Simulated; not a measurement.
# Li9S3N (Pm-3m):H_i (+1), local modes and isotope shifts

Which modes are local to H_i in Li9S3N (Pm-3m), and how do they shift with mass?

Main program and level: unnamed code; plane-wave PAW DFT, PBEsol; finite-displacement force constants among the atoms nearest to a defect, the others at rest.

### 1. The structure

The cell holds 27 atoms: 18 Li, 6 S, 2 N and 1 H. Cell: a = 7.714 Å, b = 7.714 Å, c = 7.714 Å, α = 60.0°, β = 60.0°, γ = 60.0°. It derives from Li9S3N (space group Pm-3m). Nearest the centre at fractional (0.441, 0.441, 0.904): S20 at 1.25 Å, Li17 at 1.29 Å, Li4 at 1.93 Å, H27 at 2.02 Å, Li16 at 2.59 Å, Li1 at 2.64 Å, Li13 at 2.73 Å, N26 at 2.75 Å. The cell carries charge +1.

The cell's shortest repeat is 7.7 Å. The defect is built on the structure that the defect-free cell relaxes to from random displacements, which lies below the symmetric one at these k-points.

### 2. Vibrational modes, charge +1

Forces under small displacements give the force constants. A mode that lives on the defect needs only the atoms around it, at up to six displacements each.

The 6 atoms nearest to the defect's light atom are displaced in turn, the others stay at rest.

The input, phon.qp1/input.yaml:

```yaml
crystal:
  lattice:
    - [0.0, 5.45472802, 5.45472802]
    - [5.45472802, 0.0, 5.45472802]
    - [5.45472802, 5.45472802, 0.0]
  atoms:
    - { symbol: Li, position: [0.08944073129, 0.67785104996, 0.11740735633] }
    - { symbol: Li, position: [0.65419698838, 0.14122924551, 0.58860737525] }
    - { symbol: Li, position: [0.09849713449, 0.11373982242, 0.11187256535] }
    - { symbol: Li, position: [0.57632681811, 0.62940893971, 0.64436903798] }
    - { symbol: Li, position: [0.36378183596, 0.38951053777, 0.4403286004] }
    - { symbol: Li, position: [0.88252520338, 0.89657762227, 0.89832718764] }
    - { symbol: Li, position: [0.41799194091, 0.84590390081, 0.36141692277] }
    - { symbol: Li, position: [0.87273514887, 0.32122153012, 0.90712255409] }
    - { symbol: Li, position: [0.31327402525, 0.88173165073, 0.91110123866] }
    - { symbol: Li, position: [0.84091018548, 0.42811297272, 0.36993143183] }
    - { symbol: Li, position: [0.09965755674, 0.10405075803, 0.70118844792] }
    - { symbol: Li, position: [0.60102090173, 0.58969766215, 0.1750554142] }
    - { symbol: Li, position: [0.24292757845, 0.2547927221, 0.32366700401] }
    - { symbol: Li, position: [0.75125208949, 0.73333786548, 0.77063393352] }
    - { symbol: Li, position: [0.16453974506, 0.65151305949, 0.61614320844] }
    - { symbol: Li, position: [0.66704992763, 0.10091934248, 0.12269461958] }
    - { symbol: Li, position: [0.34270278538, 0.34637672379, 0.90217010099] }
    - { symbol: Li, position: [0.88875781229, 0.89068631454, 0.33172004449] }
    - { symbol: S, position: [0.03718427598, 0.04345332617, 0.46667720148] }
    - { symbol: S, position: [0.45318451071, 0.46798725595, 0.04390793259] }
    - { symbol: S, position: [-0.02512028864, 0.52180845227, 0.53225872201] }
    - { symbol: S, position: [0.52170444836, -0.02654433225, -0.03047422813] }
    - { symbol: S, position: [-0.02640727795, 0.51789128245, -0.0113961497] }
    - { symbol: S, position: [0.49729167556, 0.00299261888, 0.51438648038] }
    - { symbol: "N", position: [-0.01292369062, -0.00260806009, 0.01298752563] }
    - { symbol: "N", position: [0.50537501489, 0.51476572198, 0.49293622085] }
    - { symbol: H, position: [0.56388606434, 0.40926405712, 0.61688063372] }
  host:
    repeats: [1, 1, 1]
    atoms:
      - { symbol: Li, position: [0.08286116, 0.67290355, 0.11748866] }
      - { symbol: Li, position: [0.63414475, 0.17814303, 0.59405517] }
      # ... 24 more atoms of the perfect host
total_charge: 1
basis:
  ecutwfc: 420
  xc_grid: 2
hamiltonian:
  xc: pbesol
kpoints:
  mp_grid: { grid: [1, 1, 1] }
scf:
  occupations: { method: fermi_dirac, width: 0.01 }
  max_iter: 80
output: {}
checkpoint:
  read: "../qp1.relax_smeared.run"
  write: "../phon.qp1.run"
  compress: false
  write_wavefunctions: false
  write_every: 100000
phonons:
  supercell: [1, 1, 1]
  displaced_sites: [1, 3, 9, 16, 25, 26]
```

Command:

```bash
$ dft run input.yaml --threads 4 --pin off --max-ram 7536MiB --backend cpu --events-out ev --progress --plain --runs-dir out
```

Numbers of over 12 decimals in the logs are rounded to 6 here.

The log of the run:

```text
[... repeated set-up lines and file paths are left out, and long positions are rounded to six places ...]
Engine: dft, x86_64-unknown-linux-gnu
Pseudopotentials: kind: paw
Pseudopotential: Li, paw, valence charge 3, recommended cutoff 420 eV (normal), Li.paw
Pseudopotential: S, paw, valence charge 6, recommended cutoff 420 eV (normal), S.paw
Pseudopotential: N, paw, valence charge 5, recommended cutoff 420 eV (normal), N.paw
Pseudopotential: H, paw, valence charge 1, recommended cutoff 420 eV (normal), H.paw
Functional definition: PBEsol
  exchange = pbesol_x
  correlation = pbesol_c
Crystal: 27 atoms, lattice volume = 324.601 Å³
Basis set: ecut = 420 eV, 6375 PW (Γ), exchange–correlation on 108×108×108 points (8 copies of the dense FFT grid, shifted against one another)
Bands: 77, of which v1, the nominal top of the filled ones, is band 50 counted from 1 (49 counted from 0)
Symmetry: 1 space group operations
k-points: 1
Non-local potential: Li, projectors of the file, l = 0: 3, l = 1: 2, l = 2: 1
Non-local potential: S, projectors of the file, l = 0: 2, l = 1: 2, l = 2: 2
Non-local potential: N, projectors of the file, l = 0: 2, l = 1: 2, l = 2: 1
Non-local potential: H, projectors of the file, l = 0: 2, l = 1: 1
PAW form: soft (Blöchl's): semilocal exchange-correlation on the pseudo side does not see the compensation charge
PAW frozen core: S, regenerated for the run's functional, and the local potential with it (the file was generated under x = pbe(κ = 0.804, μ = 0.219515), c = pbe(β = 0.066725))
PAW frozen core: N, regenerated for the run's functional, and the local potential with it (the file was generated under x = pbe(κ = 0.804, μ = 0.219515), c = pbe(β = 0.066725))
PAW one-centre angular grid: Li, 110 points (default); XC on 64 Gauss nodes
PAW one-centre angular grid: S, 110 points (default); XC on 64 Gauss nodes
PAW one-centre angular grid: N, 110 points (default); XC on 64 Gauss nodes
PAW one-centre angular grid: H, 110 points (default); XC on 64 Gauss nodes
Initial density: read from a saved state, or passed on in memory by an earlier SCF of this step, an earlier step, the calling program or the single point that the run made first
Stability of the state it starts from, as read at its close in the unpolarized treatment: not read negative (Ritz values of 1 − χ₀K, real part plus size of imaginary part, from 1.0 to 1.3, by its mixing steps under no symmetry)
Initial wavefunctions: those read from a saved state, or passed on in memory by an earlier step or the calling program
Functional: x = pbesol(κ = 0.804, μ = 0.123457), c = pbesol(β = 0.046)
iter 1 solved again at ethr=3.32e-11 eV; its pass at ethr=3.10e-3 eV (dr2=3.32e-8 eV) is discarded
SCF iter   1: F=—  HF=-9763.650631 eV  |F-HF|=—  |Δ(HF+E_count)|=         —  Δρ=3.02e-6  dr2=3.29e-8  ethr=3.32e-11  ⟨swp⟩=1.0  Hψ=216  notcnv=0
preconditioner: auto → Resta (q_TF=auto, 2.242 Å⁻¹)  ε∞=3.6  [insulator: Δε(μ)=2.089 eV  Ē_g=10.189 eV  σ=0.010 eV  W_gap=1.00  n_scr=58 (ndim 8)  ℏωp=16.5 eV  f_vac=0.002  D(μ)=0.00/eV (n_scr^D=0)  ε∞_Penn≈3.6]
SCF iter   2: F=—  HF=-9763.650631 eV  |F-HF|=—  |Δ(HF+E_count)|=  6.82e-10  Δρ=1.33e-6  dr2=7.48e-9  ethr=3.29e-11  ⟨swp⟩=2.0  Hψ=102  notcnv=0
SCF iter   3: F=—  HF=-9763.650631 eV  |F-HF|=—  |Δ(HF+E_count)|=   1.64e-9  Δρ=7.56e-7  dr2=2.93e-9  ethr=7.48e-12  ⟨swp⟩=2.0  Hψ=102  notcnv=0
SCF iter   4: F=—  HF=-9763.650631 eV  |F-HF|=—  |Δ(HF+E_count)|=   1.66e-9  Δρ=3.65e-7  dr2=6.11e-10  ethr=2.93e-12  ⟨swp⟩=2.0  Hψ=106  notcnv=0
SCF iter   5: F=-9763.650631 eV  HF=-9763.650631 eV  |F-HF|=5.46e-12  |Δ(HF+E_count)|=  2.82e-10  Δρ=7.01e-8  dr2=3.50e-11  ethr=1.00e-12  ⟨swp⟩=3.0  Hψ=254  notcnv=0
SCF 1 converged in 5 iterations: F = -9763.650631 eV  dr2 = 3.50e-11
[...]
SCF 2 converged in 8 iterations: F = -9763.650630 eV  dr2 = 2.03e-12
[...]
SCF 3 converged in 5 iterations: F = -9763.650609 eV  dr2 = 4.36e-12
[...]
SCF 4 converged in 8 iterations: F = -9763.650630 eV  dr2 = 1.87e-12
[...]
SCF 5 converged in 5 iterations: F = -9763.650611 eV  dr2 = 4.52e-12
[...]
SCF 6 converged in 8 iterations: F = -9763.650614 eV  dr2 = 2.80e-12
[...]
SCF 7 converged in 5 iterations: F = -9763.650627 eV  dr2 = 4.68e-12
[...]
SCF 8 converged in 9 iterations: F = -9763.650615 eV  dr2 = 3.59e-13
[...]
SCF 9 converged in 6 iterations: F = -9763.650619 eV  dr2 = 2.23e-12
[...]
SCF 10 converged in 9 iterations: F = -9763.650512 eV  dr2 = 4.17e-13
[...]
SCF 11 converged in 6 iterations: F = -9763.650505 eV  dr2 = 3.05e-12
[...]
SCF 12 converged in 9 iterations: F = -9763.650626 eV  dr2 = 4.30e-13
[...]
SCF 13 converged in 5 iterations: F = -9763.650594 eV  dr2 = 5.78e-12
[...]
SCF 14 converged in 8 iterations: F = -9763.650624 eV  dr2 = 5.83e-12
[...]
SCF 33 converged in 5 iterations: F = -9763.650624 eV  dr2 = 4.07e-12
[...]
SCF 34 converged in 8 iterations: F = -9763.650608 eV  dr2 = 2.31e-12
[...]
SCF 35 converged in 5 iterations: F = -9763.650630 eV  dr2 = 4.37e-12
[...]
SCF 36 converged in 8 iterations: F = -9763.650619 eV  dr2 = 1.90e-12
[...]
SCF 37 converged in 5 iterations: F = -9763.650619 eV  dr2 = 5.61e-12
SCF converged after 5 iterations
Free energy (F): -9763.650631 eV
Harris-Foulkes:  -9763.650631 eV  (|F-HF|=5.46e-12)
Internal energy: -9763.650631 eV  (E = F + TS)
E sigma→0 (E₀):  -9763.650631 eV
Fermi energy:    5.181483 eV
--- Per-component energies (eV) ---
  E_band       = -1478.129474
  E_kinetic    = 1340.656496
  E_local      = -3244.262448  (includes V_loc(G=0)·N_el)
  E_nonlocal   = -334.213409
  E_hartree    = 995.340925
  E_xc         = -907.045166
  E_vxc        = -950.867404  (∫ρ·V_xc dr)
  E_paw        = -4104.125403  (= ΣΔE_a)
  E_vpaw       = -280.123725  (= ΣTr[D̂ρ^β])
  E_aug_tail   = -0.000810  (compensation charges beyond the density's cutoff)
  E_ewald      = -3510.428709
  E_core_change = 0.427893  (= ΣΔE_core)
  E_smearing   = -0.000000  (= −TS)
  E_closure    = -0.000000  (closes the sum)
  E_deformation_potential = 14.138861  (in the stress; not in F)
  Σ components = -9763.650631   (vs F -9763.650631, Δ=0.00e0)
--- Forces (eV/Å), atoms counted from 1 ---
  atom   1  Li    -0.00578374     0.00163911    -0.00411857
  atom   2  Li     0.00186083     0.00115150    -0.00478871
  [... 1 atom left out ...]
  atom   4  Li     0.00961768     0.00136649    -0.00297652
  [... 3 atoms left out ...]
  atom   8  Li     0.00465270     0.00014632     0.00124634
  atom   9  Li    -0.00121099     0.00433053    -0.00113241
  [... 3 atoms left out ...]
  atom  13  Li    -0.00068591    -0.00345731     0.00075358
  [... 2 atoms left out ...]
  atom  16  Li     0.00101210    -0.00457527    -0.00151559
  atom  17  Li     0.00423299     0.00388187    -0.00277848
  [... 2 atoms left out ...]
  atom  20  S     -0.00296812    -0.00292601     0.00059297
  [... 5 atoms left out ...]
  atom  26  N     -0.00069640     0.00166461     0.00649118
  atom  27  H      0.00085467     0.00186253    -0.00529909
  max |Σ_I F_I| component: 1.66e-6 eV/Å
--- Band table (eV) ---
  k-point 0: bands = ["-40.9790", "-40.8580", "-40.7051", "-40.6764", [... 69 left out ...] "11.2628", "11.5987", "13.2287", "13.4229"]
--- Phonons: 36 displaced members + reference (amplitude 0.0025 Å, Σ member SCF iterations 241) ---
  symmetry images taken by strict's conditions (phonons.symmetry_images: auto; settled by no image being taken that strict refuses)
  force constants formed among 6 of 27 sites (Li 1, Li 3, Li 9, Li 16, N 25, H 26); the other 21 at rest. The modes move the named sites alone.
  the frequencies, the zero-point energy and the sums are of the block with the acoustic sum rule laid on its rows. Row sums over every site: 1.9e-4 eV/Å² at the most
  transpose residual: 5.2e-4 eV/Å²
  largest component of a force at the reference: 9.6e-3 eV/Å on a named site, 6.0e-3 eV/Å on a site at rest
  frequencies among the named sites at Γ of the cell (cm⁻¹): 142.02 204.97 238.31 267.65 292.23 312.46 321.12 345.16 360.63 377.99 382.57 397.51 412.74 415.39 479.06 717.81 926.16 3301.24
  unstable modes among the named sites: 0
  frequencies as built, with no sum rule (cm⁻¹): 142.01 204.96 238.31 267.65 292.23 312.45 321.11 345.16 360.63 377.99 382.56 397.51 412.74 415.38 479.06 717.81 926.15 3301.24
  zero-point energy: 0.613412 eV/cell   skipped modes (ω ≤ 0): 0
  not written: the harmonic force-constant file, the file of eigenvectors (these modes' are written with the force constants), the density of states and the dispersion, which are of every site
```

The job ended after 14 s (4 threads of Intel Xeon 6975P-C (Granite Rapids), shared host; peak memory 0.53 GiB; 49 s of CPU time).

Frequencies (cm⁻¹): 142, 205, 238, 268, 292, 312, 321, 345, 361, 378, 383, 398, 413, 415, 479, 718, 926, 3301.

The highest modes, neighbours within 0.3 cm⁻¹ together, with the atoms that hold the largest share of the mass-weighted motion:

| mode (cm⁻¹) | modes | mostly on | share |
| --- | --- | --- | --- |
| 3301 | 1 | H27 | 0.93 |
| 926 | 1 | H27 | 0.89 |
| 718 | 1 | H27 | 0.80 |
| 479 | 1 | 4 Li atoms | 0.97 |
| 415 | 1 | 4 Li atoms | 0.98 |
| 413 | 1 | 4 Li atoms | 0.99 |
| 398 | 1 | 4 Li atoms | 0.97 |
| 383 | 1 | 4 Li atoms | 0.92 |
| 378 | 1 | 4 Li atoms | 0.84 |
| 361 | 1 | 4 Li atoms | 0.85 |
| 345 | 1 | 4 Li atoms | 0.90 |
| 321 | 1 | N26 | 0.61 |

Displacements in the mode at 3301 cm⁻¹, the longest set to 1:

| atom | x | y | z |
| --- | --- | --- | --- |
| H27 | 0.10 | 0.96 | -0.26 |
| N26 | -0.01 | -0.07 | 0.02 |

The same force constants with one atom's mass changed (harmonic; one of equivalent atoms and modes; a selection: the three modes with most weight on each atom were tried, and rows pass where the shift fits the atom's share). 0.113 u is the muon, whose zero-point motion makes the harmonic value poor.

| atom | mass (u) | new mass (u) | mode (cm⁻¹) | with the new mass (cm⁻¹) | old over new |
| --- | --- | --- | --- | --- | --- |
| H27 | 1.008 | 0.113 | 3301 | 9549 | 0.346 |
| H27 | 1.008 | 2.014 | 3301 | 2412 | 1.368 |
| H27 | 1.008 | 2.014 | 926 | 692 | 1.337 |
| H27 | 1.008 | 2.014 | 718 | 564 | 1.272 |
| H27 | 1.008 | 3.016 | 3301 | 2033 | 1.624 |
| H27 | 1.008 | 3.016 | 926 | 600 | 1.543 |
| Li4 | 6.940 | 6.015 | 345 | 354 | 0.977 |
| Li4 | 6.940 | 6.015 | 238 | 245 | 0.972 |
| N26 | 14.007 | 15.000 | 321 | 315 | 1.021 |
| N26 | 14.007 | 15.000 | 268 | 264 | 1.014 |
| N26 | 14.007 | 15.000 | 205 | 201 | 1.019 |

### 3. Outcome

* atoms displaced: 6
* highest modes: 3301, 926, 718, 479 cm⁻¹
* highest mode lies on: H27, share 0.93

The highest mode among the displaced atoms lies at 3301 cm⁻¹, with a share of 0.93 on H27. More than 3 % above the host's highest zone-centre mode (586 cm⁻¹, from a linear-response run of the host's unit cell, which may be at another functional or a lower cutoff, so it is good to some per cent) lie 3301 cm⁻¹ (H27), 926 cm⁻¹ (H27), 718 cm⁻¹ (H27). A mode above the host's spectrum can't spread into the crystal, and holding atoms can only lower the highest mode, so that one is local unless the host has higher modes off the zone centre. In the relaxed cell the nearest neighbours of H27 are N26 at 1.03 Å, Li4 at 1.87 Å and Li2 at 1.91 Å. Deuterium moves the 3301 cm⁻¹ mode to 2412 cm⁻¹, a ratio of 1.368 against √2 = 1.414 for a hydrogen on a fixed wall. These values are harmonic: anharmonicity lowers a free stretch of hydrogen by some per cent, and for hydrogen in a short hydrogen bond or a bridge it is much larger. Limits: harmonic modes at zero temperature, the far atoms held, one cell of 27 atoms sampled at the zone centre, and PBEsol's own bond lengths, which move frequencies by a few per cent.

[Logs are printed without paths, hosts, clocks, repeated set-up lines and the standing remarks that a program may print on its own settings, such as how far it seeks lower states.]

[Hosts, paths, dates, database ids (printed as entryN), source tags and the programs' standing remarks are cut or masked in the printed files.]

[For some hosts the program warned that the k-mesh of the response run may be too coarse for force constants and the static dielectric constant; such warnings are not shown here.]
